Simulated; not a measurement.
# Magnetocrystalline anisotropy of EuAl4Si2Rh, part 2 of 2

Wanted: the anisotropy energy of EuAl4Si2Rh on more than one mesh.

Plane-wave spin-polarised DFT; first run at LDA with U = 6 eV on Eu f; each input names its own settings.

So far: Set-up; The magnetic state; Anisotropy on a 10×5×6 mesh.

**3. Anisotropy on a 10×5×6 mesh (continued)**

Level of this step: LDA with U = 6 eV on Eu f; plane-wave spin-polarised DFT, collinear, default PAW files, magnetocrystalline anisotropy from one run's states.

Force theorem, second variation; meV a cell from the first direction. Anisotropy, by row:

```tsv
x	y	z	energy (meV)	energy tetrahedra (meV)	beyond first order (meV)	on atom Eu1 (meV)	on atom Eu2 (meV)	on atom Al3 (meV)	on atom Al4 (meV)	on atom Al5 (meV)
1	0	0	0	0	0.2901	0	0	0	0	0
0	1	0	-0.09863	-0.09668	0.2769	-0.05162	-0.05162	-0.001988	-0.001988	0.001978
0	0	1	-0.9462	-0.9856	0.3261	-0.4336	-0.4336	-0.002947	-0.002947	-0.001167
0.36	0.48	0.8	-0.6359	-0.6603	0.2638	-0.2951	-0.2951	-0.002319	-0.002319	-2.73e-4
```

Energies count from the first direction. A cell here is the cell of the run, with 16 atoms. «Beyond first order» is the run's estimate of what its approximation leaves out. The last columns give the parts found on single atoms (the first five of 16), which need not add up to the whole.

The directions spread over 0.946 meV a cell, the easiest of those tried, (0.00, 0.00, 1.00), lying 0° from the conventional c axis. The largest of the run's measures of uncertainty (scatter between sub-meshes where computed, gap between the sums, terms beyond first order) is 0.326 meV.

**4. Anisotropy on a 8×4×4 mesh**

Differences of this size are sensitive to the sampling, so the pass is repeated on another mesh.

input.yaml

```yaml
crystal:
  lattice:
    - [4.176, 0.0, 0.0]
    - [0.0, 8.352, 0.0]
    - [0.0, 0.0, 8.289]
  atoms:
    - { symbol: Eu, position: [0.0, 0.0, 0.5], spin: 6.9 }
    - { symbol: Eu, position: [0.0, 0.5, 0.5], spin: -6.9 }
    - { symbol: Al, position: [0.0, 0.25, 0.168] }
    - { symbol: Al, position: [0.0, 0.75, 0.168] }
    - { symbol: Al, position: [0.5, 0.0, 0.168] }
    - { symbol: Al, position: [0.5, 0.5, 0.168] }
    - { symbol: Al, position: [0.0, 0.25, 0.832] }
    - { symbol: Al, position: [0.0, 0.75, 0.832] }
    - { symbol: Al, position: [0.5, 0.0, 0.832] }
    - { symbol: Al, position: [0.5, 0.5, 0.832] }
    - { symbol: Si, position: [0.5, 0.25, 0.3574] }
    - { symbol: Si, position: [0.5, 0.75, 0.3574] }
    - { symbol: Si, position: [0.5, 0.25, 0.6426] }
    - { symbol: Si, position: [0.5, 0.75, 0.6426] }
    - { symbol: Rh, position: [0.0, 0.0, 0.0] }
    - { symbol: Rh, position: [0.0, 0.5, 0.0] }
magnetization:
  spin_polarized: true
kpoints:
  mp_grid: { grid: [8, 4, 4] }
hamiltonian:
  xc: lda
  hubbard:
    sites: [{ species: Eu, l: f, u_eff: 6.0 }]
    projectors: ortho-atomic
scf:
  occupations: { method: fermi_dirac, width: 0.05 }
  lower_state_search: "off"
output:
  eigenstates:
    nscf_kmesh: { grid: [8, 4, 4] }
    top_band: c162
    magnetocrystalline_anisotropy: {}
checkpoint:
  read: ground.run
```

Command:

```bash
dft run input.yaml --threads 8 --pin off --max-ram 15360MiB --backend cpu --events-out ev --progress --plain --runs-dir out
```

Numbers of over 12 decimals in the logs are rounded to 6 here.

Log:

```text
[...]
Crystal: 16 atoms, lattice volume = 289.103 Å³
Basis set: ecut = 420 eV, 5621 PW (Γ)
Bands: 77, of which v1, the nominal top of the filled ones, is band 54 counted from 1 (53 counted from 0)
Symmetry: 8 space group operations
[...]
k-points: 45 of 128
[...]
SCF iter   3: F=-36235.196589 eV  HF=-36235.196589 eV  |F-HF|=1.20e-9  |Δ(HF+E_count)|=  4.80e-10  Δρ=2.08e-7 (↑2.08e-7 ↓2.07e-7)  dr2=1.30e-9  dr2_m=8.84e-12  M=-0.000 μB ∫|m|=14.288 μB  ethr=3.48e-12  ⟨swp⟩=1.5  Hψ=19499  notcnv=0
SCF 1 converged in 3 iterations: F = -36235.196589 eV  dr2 = 1.30e-9
[...]
Magnetocrystalline anisotropy: 0 of 45 k-points coupled
Magnetocrystalline anisotropy: 20 of 45 k-points coupled
Magnetocrystalline anisotropy: 40 of 45 k-points coupled
Magnetocrystalline anisotropy: 45 of 45 k-points coupled
SCF converged after 3 iterations
Magnetization: -0.0000 μB (54.0000 up, 54.0000 down)
Absolute magnetization: 14.2903 μB (∫|ρ↑−ρ↓|, with the PAW one-centre terms)
[...]
Per-site moments (μB) at R_I (Å): [(6.884376, 1.312025), (-6.884376, 1.312025), (1.3934031036481125e-9, 1.035280), (1.3934033466155525e-9, 1.035280), (-0.00185875, 1.035280), (0.00185875, 1.035280), (1.3934033711325466e-9, 1.035280), (1.3934029486683648e-9, 1.035280), (-0.00185875, 1.035280), (0.00185875, 1.035280), (1.4722862891561483e-9, 0.975159), (1.472286674205708e-9, 0.975159), (1.472286711250921e-9, 0.975159), (1.4722862857373672e-9, 0.975159), (0.00804773, 1.035280), (-0.00804774, 1.035280)]
Free energy (F): -36235.196589 eV
[...]
Internal energy: -36235.165528 eV  (E = F + TS)
E sigma→0 (E₀):  -36235.181058 eV
Entropy (-TS):   -0.031061 eV (-1.941 meV/atom)
Fermi energy:    10.157425 eV
[...]
--- Band table (eV; the first three rows and the last of 90) ---
  k-point 0 ↑: bands = [... 50 lower, 8.9604, 9.4568, 10.2890, 10.3611, 10.7009, 10.7304, 10.7452, 10.7600, ... 19 higher]
  k-point 1 ↑: bands = [... 50 lower, 9.2500, 9.5207, 9.6344, 10.4463, 10.4711, 10.5249, 10.7141, 11.1271, ... 19 higher]
  k-point 2 ↑: bands = [... 50 lower, 8.8386, 9.8035, 9.9874, 10.2691, 10.4684, 10.7405, 10.9903, 11.5449, ... 19 higher]
  k-point 44 ↓: bands = [... 50 lower, 8.2057, 8.2231, 8.4453, 9.5127, 9.5189, 11.1241, 11.3413, 11.5153, ... 19 higher]
Occupation matrices written to <dir>
```

It took 68 s on 8 threads of AMD EPYC 7B13 (Zen 3), shared host; peak memory 4.7 GiB.

This step gave:

```yaml
free_energy: -36235.1966 eV
symmetry_operations: 8
final_state: antiferromagnetic
electrons_in_the_hubbard_shells: 6.930, 6.930 electrons
kernel_scale: 1.014
goldstone_residual: 0.01554
```

Force theorem, second variation; meV a cell from the first direction. Anisotropy, by row:

```tsv
x	y	z	energy (meV)	energy tetrahedra (meV)	beyond first order (meV)	on atom Eu1 (meV)	on atom Eu2 (meV)	on atom Al3 (meV)	on atom Al4 (meV)	on atom Al5 (meV)
1	0	0	0	0	0.3077	0	0	0	0	0
0	1	0	-0.1132	-0.1584	0.2922	-0.05484	-0.05484	-0.00112	-0.00112	9.95e-4
0	0	1	-0.9072	-0.8252	0.3578	-0.4467	-0.4467	-0.002023	-0.002023	-0.001157
0.36	0.48	0.8	-0.6129	-0.5693	0.2748	-0.3037	-0.3037	-0.001522	-0.001522	-4.86e-4
```

The directions spread over 0.907 meV a cell, the easiest of those tried, (0.00, 0.00, 1.00), lying 0° from the conventional c axis. The largest of the run's measures of uncertainty (scatter between sub-meshes where computed, gap between the sums, terms beyond first order) is 0.358 meV.

**5. The meshes together**

```tsv
mesh	range of energies (meV a cell)	easiest, from c (°)	time
8×4×4	0.907	0	68 s
10×5×6	0.946	0	97 s
```

**6. Summary of results**

```json
{"easiest direction tried": "(0.00, 0.00, 1.00)", "angle of the lowest from c": "0°", "spread of the directions' energies": "0.946 meV a cell"}
```

**Reading.** On the finest mesh the easiest of the directions tried lies 0° from the c axis, and turning to the hardest one tried costs 0.946 meV a cell of 16 atoms; the run's largest measure of uncertainty is 0.326 meV. Between the last two meshes the direction of the smeared sum stays and the size goes from 0.907 to 0.946 meV. The run's own quadratic fit puts the easiest axis at (0.00, 0.00, 1.00), 0° from c, and the hardest at (1.00, 0.00, 0.00), 0.946 meV higher.

To bear in mind: The anisotropy of a 4f magnet from one run is uncertain in size and perhaps in sign, even with a half-filled shell. The anisotropy from dipole–dipole forces, which matters for large moments, is not included. The cell is a database entry; whether it is the phase that this substance takes at low temperature was not checked, so the results belong to this structure alone. The program's own search for lower states was off in the run that this rests on. The 4f shell is half filled, so it carries no orbital moment to first order.

[Logs and program files are shortened in this print: banners, set-up blocks, solver, clock and traceback lines can be left out without a mark of their own.]

[Logs are printed without paths, hosts, clocks, repeated set-up lines and the standing remarks that a program may print on its own settings, such as how far it seeks lower states.]

[Hosts, paths, dates, database ids (printed as entryN), source tags and the programs' standing remarks are cut or masked in the printed files.]

[Where a cell is said to come from a database of computed structures, the database is the Materials Project.]
